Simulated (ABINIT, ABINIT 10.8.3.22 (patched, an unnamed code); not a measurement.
# K2LiAlH6 (Fm-3m): G0W0 with ABINIT, start to end

Aim: the G0W0 gap of K2LiAlH6 (Fm-3m) on LDA, step by step.

Main program and level: ABINIT 10.8.3.22 (patched build); LDA and many-body steps on it, plane waves.

Report form: the programs' logs are mostly left out.

### 1. Set-up

The structure is cubic, space group Fm-3m (No. 225). The conventional cell has a = 7.761 Å, b = 7.761 Å, c = 7.761 Å, α = 90.00°, β = 90.00°, γ = 90.00°. Nearest to K lie 12 H at 2.75 Å. Nearest to Li lie 6 H at 2.11 Å. Nearest to Al lie 6 H at 1.77 Å. Nearest to H lie 1 Al at 1.77 Å and 1 Li at 2.11 Å and 4 H at 2.50 Å and 4 K at 2.75 Å. Farther neighbours are not listed.

Structure file:

```cif
data_structure
_symmetry_space_group_name_H-M 'P 1'
_symmetry_Int_Tables_number 1
_cell_length_a 5.4876
_cell_length_b 5.4876
_cell_length_c 5.4876
_cell_angle_alpha 60.000
_cell_angle_beta 60.000
_cell_angle_gamma 60.000
_cell_volume 116.85
loop_
_atom_site_label
_atom_site_type_symbol
_atom_site_fract_x
_atom_site_fract_y
_atom_site_fract_z
_atom_site_occupancy
K1 K 0.75000 0.75000 0.75000 1
K2 K 0.25000 0.25000 0.25000 1
Li3 Li 0.50000 0.50000 0.50000 1
Al4 Al 0.00000 0.00000 0.00000 1
H5 H 0.77211 0.22789 0.22789 1
H6 H 0.77211 0.22789 0.77211 1
H7 H 0.22789 0.77211 0.77211 1
H8 H 0.22789 0.77211 0.22789 1
H9 H 0.22789 0.22789 0.77211 1
H10 H 0.77211 0.77211 0.22789 1
```

The cell and positions are those that the Materials Project relaxed with its own functionals (PBE, PBE+U or r2SCAN), kept fixed.

### 2. Ground state

This step: ABINIT 10.8.3.22 (patched build); DFT, LDA, plane waves, norm-conserving pseudopotentials.

The ground-state density comes first.

The input, run.abi:

```
acell 3*1.0 Angstrom
rprim 
  -0.000000000000 3.880349530400 3.880349530400
  3.880349530400 0.000000000000 3.880349530400
  3.880349530400 3.880349530400 0.000000000000
ntypat 4
znucl 19 3 13 1
natom 10
typat 1 1 2 3 4 4 4 4 4 4
xred 
  0.750000000000 0.750000000000 0.750000000000
  0.250000000000 0.250000000000 0.250000000000
  0.500000000000 0.500000000000 0.500000000000
  0.000000000000 -0.000000000000 -0.000000000000
  0.772107360000 0.227892640000 0.227892640000
  0.772107360000 0.227892640000 0.772107360000
  0.227892640000 0.772107360000 0.772107360000
  0.227892640000 0.772107360000 0.227892640000
  0.227892640000 0.227892640000 0.772107360000
  0.772107360000 0.772107360000 0.227892640000
pp_dirpath "pseudos"
pseudos "K.upf, Li.upf, Al.upf, H.upf"
ecut 33
ngkpt 6 6 6
nshiftk 1
shiftk 0 0 0
kptopt 1
chksymbreak 0
nband 24
occopt 1
tolvrs 1e-10
nstep 60
prtwf 0
optforces 0
optstress 0
indata_prefix "in"
outdata_prefix "out"
tmpdata_prefix "tmp"
```

The run is started by

```sh
$ abinit run.abi > log
```

It took 1.8 min on 1 MPI rank of Arm Neoverse V1, shared host; peak memory 0.13 GiB.

This step gave:

- total energy: -1983.3185 eV
- gap: 2.154 eV
- k of the valence top: 0.5, 0.5, 0
- k of the conduction bottom: 0, 0, 0
- least direct gap: 2.726 eV

The gap is indirect, with the least direct gap 0.57 eV higher.

### 3. Bands along the symmetry lines

The cheap functional maps the bands first; the places of the edges decide which points the dearer methods must see.

run.abi, as its differences from that of step 2:

```diff
@@ -23,14 +23,40 @@
 ecut 33
-ngkpt 6 6 6
-nshiftk 1
-shiftk 0 0 0
-kptopt 1
-chksymbreak 0
-nband 24
-occopt 1
-tolvrs 1e-10
-nstep 60
+iscf -2
+irdden 1
+kptopt 0
+nkpt 26
+kpt 
+  0.00000000 0.00000000 0.00000000
+  0.12500000 0.00000000 0.12500000
+  0.25000000 0.00000000 0.25000000
+  0.37500000 0.00000000 0.37500000
+  0.50000000 0.00000000 0.50000000
+  0.53125000 0.06250000 0.53125000
+  0.56250000 0.12500000 0.56250000
+  0.59375000 0.18750000 0.59375000
+  0.62500000 0.25000000 0.62500000
+  0.37500000 0.37500000 0.75000000
+  0.28125000 0.28125000 0.56250000
+  0.18750000 0.18750000 0.37500000
+  0.09375000 0.09375000 0.18750000
+  0.00000000 0.00000000 0.00000000
+  0.12500000 0.12500000 0.12500000
+  0.25000000 0.25000000 0.25000000
+  0.37500000 0.37500000 0.37500000
+  0.50000000 0.50000000 0.50000000
+  0.50000000 0.43750000 0.56250000
+  0.50000000 0.37500000 0.62500000
+  0.50000000 0.31250000 0.68750000
+  0.50000000 0.25000000 0.75000000
+  0.50000000 0.18750000 0.68750000
+  0.50000000 0.12500000 0.62500000
+  0.50000000 0.06250000 0.56250000
+  0.50000000 0.00000000 0.50000000
+istwfk *1
+nband 22
+nbdbuf 2
+tolwfr 1e-08
+nstep 40
 prtwf 0
-optforces 0
-optstress 0
+prtvol 0
 indata_prefix "in"
```

The run is started by

```sh
$ abinit run.abi > log
```

It took 1.9 min on 1 MPI rank; peak memory 0.13 GiB.

Numbers from this step:

| Item | Value |
| --- | --- |
| gap | 2.154 eV |
| k of the valence top | 0.5, 0, 0.5 |
| k of the conduction bottom | 0, 0, 0 |
| least direct gap | 2.726 eV |

The gap is 2.154 eV, as in the run before at this level.

The electronic bands at the labelled points (eV, zero at the top of the highest filled band):

```csv
point,band 12,band 13,band 14,band 15,band 16,band 17,band 18,band 19
Γ,-2.94,-2.94,-0.57,-0.57,2.15,5.14,5.14,5.14
halfway,-2.80,-2.80,-1.45,-0.31,3.39,4.34,4.94,4.94
X,-2.66,-2.66,-2.22,0.00,3.37,4.73,4.73,5.51
halfway,-2.85,-2.63,-2.04,-0.17,3.52,4.70,5.02,5.49
U,-3.14,-2.54,-1.73,-0.57,3.86,4.69,5.27,5.44
jump to K,-3.14,-2.54,-1.73,-0.57,3.86,4.69,5.27,5.44
halfway,-2.88,-2.55,-1.13,-0.79,3.23,4.78,4.86,5.22
Γ,-2.94,-2.94,-0.57,-0.57,2.15,5.14,5.14,5.14
halfway,-2.71,-2.71,-0.85,-0.85,2.84,4.42,5.31,5.72
L,-2.41,-2.41,-1.19,-1.19,2.95,3.96,5.85,5.85
halfway,-2.80,-2.52,-1.35,-0.99,3.67,4.53,5.05,5.34
W,-3.15,-2.90,-1.42,-0.80,4.42,4.42,5.36,5.36
halfway,-2.81,-2.81,-1.87,-0.32,3.67,4.90,5.06,5.26
X,-2.66,-2.66,-2.22,0.00,3.37,4.73,4.73,5.51
```

### 4. Empty states on the mesh, 2×2×2 mesh, 78 bands

The sums over transitions need many empty states on a uniform mesh; this step solves for them.

The input, run.abi:

```
acell 3*1.0 Angstrom
rprim 
  -0.000000000000 3.880349530400 3.880349530400
  3.880349530400 0.000000000000 3.880349530400
  3.880349530400 3.880349530400 0.000000000000
ntypat 4
znucl 19 3 13 1
natom 10
typat 1 1 2 3 4 4 4 4 4 4
xred 
  0.750000000000 0.750000000000 0.750000000000
  0.250000000000 0.250000000000 0.250000000000
  0.500000000000 0.500000000000 0.500000000000
  0.000000000000 -0.000000000000 -0.000000000000
  0.772107360000 0.227892640000 0.227892640000
  0.772107360000 0.227892640000 0.772107360000
  0.227892640000 0.772107360000 0.772107360000
  0.227892640000 0.772107360000 0.227892640000
  0.227892640000 0.227892640000 0.772107360000
  0.772107360000 0.772107360000 0.227892640000
pp_dirpath "pseudos"
pseudos "K.upf, Li.upf, Al.upf, H.upf"
ecut 33
ngkpt 2 2 2
nshiftk 1
shiftk 0 0 0
kptopt 1
chksymbreak 0
iscf -2
irdden 1
istwfk *1
nband 78
nbdbuf 6
tolwfr 1e-09
nstep 60
prtvol 0
indata_prefix "in"
outdata_prefix "out"
tmpdata_prefix "tmp"
```

The run is started by

```sh
$ abinit run.abi > log
```

The job ended after 50 s (1 MPI rank; peak memory 0.1 GiB).

Numbers from this step:

* gap: 2.154 eV
* k of the valence top: 0.5, 0.5, 0
* k of the conduction bottom: 0, 0, 0
* least direct gap: 2.726 eV
* k points computed: 3
* lowest point of the top converged band, above the valence top: 28.48 eV

On this mesh the gap is 2.154 eV.

### 5. Screening, 2×2×2 mesh, 72 bands, screening to 98 eV

The RPA dielectric matrix is built and inverted for each q.

This step: RPA screening on LDA, plane waves, norm-conserving pseudopotentials.

run.abi, as its differences from that of step 4:

```diff
@@ -28,10 +28,11 @@
 chksymbreak 0
-iscf -2
-irdden 1
 istwfk *1
-nband 78
-nbdbuf 6
-tolwfr 1e-09
-nstep 60
-prtvol 0
+occopt 1
+irdwfk 1
+optdriver 3
+nband 72
+ecuteps 3.6
+inclvkb 2
+awtr 1
+symchi 1
 indata_prefix "in"
```

The run is started by

```sh
$ abinit run.abi > log
```

Run time: 23 s. Hardware: 1 MPI rank; peak memory 0.33 GiB.

This step gave:

| Quantity | Value |
| --- | --- |
| ε∞ with local fields, on this mesh, along the program's q direction | 4.226 |
| the same without local fields | 4.822 |
| plasma frequency | 18.81 eV |
| plane waves in the screening matrix | 259 |

Local fields lower ε∞ by 12 %. On a Γ-centred mesh this coarse the value itself is usually too large, while a short band sum pulls it down.

### 6. Self-energy, 2×2×2 mesh, 72 bands, screening to 98 eV

The self-energy is evaluated for the states that the input lists, and the levels follow from it, in one-shot runs by the linearised quasiparticle equation.

This step: G0W0 on LDA, plane waves, norm-conserving pseudopotentials.

run.abi, as its differences from that of step 5:

```diff
@@ -31,8 +31,17 @@
 irdwfk 1
-optdriver 3
+optdriver 4
 nband 72
+gwcalctyp 0
+ecutsigx 33
+symsigma 1
+nkptgw 2
+kptgw 
+  0.5000000000 0.5000000000 0.0000000000
+  0.0000000000 0.0000000000 0.0000000000
+bdgw 
+  14 18
+  14 19
 ecuteps 3.6
-inclvkb 2
-awtr 1
-symchi 1
+irdscr 1
+ppmodel 1
 indata_prefix "in"
```

The run is started by

```sh
$ abinit run.abi > log
```

Elapsed: 14 s, on 1 MPI rank; peak memory 0.31 GiB.

This step gave:

```
G0W0 gap on the points computed              : 4.08 eV
starting gap on the mesh                     : 2.154 eV
k of the valence top                         : 0.5, 0.5, 0
k of the conduction bottom                   : 0, 0, 0
Z at the valence top                         : 0.801
Z at the conduction bottom                   : 0.828
least direct G0W0 gap on the computed points : 4.608 eV
```

The gap on the mesh goes from 2.15 eV to 4.08 eV, a correction of +1.93 eV.

Limits: finite bands, cutoff and mesh; coarse k mesh. v1 is the top filled band, c1 the lowest empty one. Levels before and after the correction, in eV, zero at the valence-band top of each column:

```csv
,conduction bottom,valence top
Kohn-Sham,2.15,0.00
G0W0,4.08,0.00
```

```csv
,level,energy (eV)
Kohn-Sham,(0.5 0.5 0) v2,-2.221
Kohn-Sham,(0.5 0.5 0) v1,0.000
Kohn-Sham,(0.5 0.5 0) c1,3.368
Kohn-Sham,(0.5 0.5 0) c2-c3,4.727
Kohn-Sham,Γ v2-v1,-0.572
Kohn-Sham,Γ c1,2.154
Kohn-Sham,Γ c2-c4,5.141
G0W0,(0.5 0.5 0) v2,-2.352
G0W0,(0.5 0.5 0) v1,0.000
G0W0,(0.5 0.5 0) c1,5.568
G0W0,(0.5 0.5 0) c2-c3,7.057
G0W0,Γ v2-v1,-0.528
G0W0,Γ c1,4.080
G0W0,Γ c2-c4,7.229
```

### 7. Where the time went

Times are wall times on 1 MPI rank of Arm Neoverse V1, shared host, good to a factor of about two.

```csv
step,time,share,memory (GiB)
ground state,1.8 min,35 %,0.13
bands along the symmetry lines,1.9 min,37 %,0.13
empty states on the mesh,50 s,16 %,0.1
screening,23 s,8 %,0.33
self-energy,14 s,5 %,0.31
```

### 8. Summary of results

```
LDA gap              : 2.15 eV, indirect
G0W0 gap on the mesh : 4.08 eV
GW settings          : 2×2×2 mesh, 72 bands, screening to 98 eV, Godby-Needs plasmon pole
known limits         : not at the basis limit; coarse k mesh
```

What this shows: G0W0 moves the gap on the mesh from 2.15 eV to 4.08 eV (+1.93 eV), with Z of 0.80 and 0.83 at the edges. Local fields lower the RPA ε∞ on this mesh from 4.82 to 4.23; a Γ-centred mesh this coarse tends to raise both, most where the direct gap is narrow, while a short band sum lowers them. Only 2 of the mesh's irreducible points were corrected, so a valley elsewhere could overtake. Bands and cutoff are finite, so the gap is not at the basis limit. The miss can reach some tenths of an eV and take either sign; the mesh is an error of its own. In the G0W0 run levels were corrected at 2 k points alone, so a gap called «on the mesh» is the least over those, and an edge elsewhere would be missed. The 2×2×2 mesh is coarse for this cell, which bears on the long-range parts of exchange and screening.

[Paths, hosts, dates, memory and timing lines, banners, echoed tables and standing remarks are left out of the program output.]

[Logs are printed without paths, hosts, clocks, repeated set-up lines and the standing remarks that a program may print on its own settings, such as how far it seeks lower states.]

[Runs of the session that timed out or met a known fault of the program may be left out.]

[Hosts, paths, dates, database ids (printed as entryN), source tags and the programs' standing remarks are cut or masked in the printed files.]

[G0W0 gaps are taken among the corrected bands and points alone; a level outside them can change the order at an edge.]

[Where the unnamed code stands beside ABINIT at settings called matched, ABINIT's density can come from a denser mesh and the files from another edition; pairs whose starting gaps differed by over 0.03 eV were left out, so agreement reads better than it is.]
